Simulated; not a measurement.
```cif
data_structure
_symmetry_space_group_name_H-M 'P 1'
_symmetry_Int_Tables_number 1
_cell_length_a 3.6843
_cell_length_b 3.6843
_cell_length_c 3.6843
_cell_angle_alpha 90.000
_cell_angle_beta 90.000
_cell_angle_gamma 90.000
_cell_volume 50.01
loop_
_atom_site_label
_atom_site_type_symbol
_atom_site_fract_x
_atom_site_fract_y
_atom_site_fract_z
_atom_site_occupancy
Zn1 Zn 0.50000 0.50000 0.50000 1
Na1 Na 0.00000 0.00000 0.00000 1
H1 H 0.50000 0.50000 0.00000 1
H2 H 0.50000 0.00000 0.50000 1
H3 H 0.00000 0.50000 0.50000 1
```

What reflectivity and colour does the program, r2SCAN, independent particles, without spin-orbit coupling, line width 0.1 eV (Gaussian), carrier damping 0.05 eV give for this metal?

Reflectivity along the first axis:

```
E (eV)  R (%)
  1.00   59.0
  1.25    1.9
  1.50    7.2
  1.75   10.6
  2.00   13.0
  2.25   14.9
  2.50   16.7
  2.75   18.5
  3.00   20.5
  3.25   23.0
  3.50   26.4
  3.75   32.4
  4.00   42.3
  4.25   44.5
  4.50   49.8
  4.75   50.2
  5.00   49.4
```

The colour is faintly blue: CIE x = 0.286, y = 0.304, luminous reflectivity 15 % under D65, from the mean over the axes. The mesh is 9×9×9, and the carriers' damping is typed.

Cells made by substitution are models, which may or may not match a known phase.

Run times and hardware (NaZnH3, 5 atoms), all on 2 threads of Arm Neoverse V1, shared host:

| run | level | k-mesh | cutoff | dense mesh | wall time |
| --- | --- | --- | --- | --- | --- |
| SCF and bands | PBE | 6×6×6 | 420 eV | – | 2.3 s |
| SCF and optical response | r2SCAN | 8×8×8 | 500 eV | 9×9×9 | 51 s |

[Logs are printed without paths, hosts, clocks, repeated set-up lines and the standing remarks that a program may print on its own settings, such as how far it seeks lower states.]
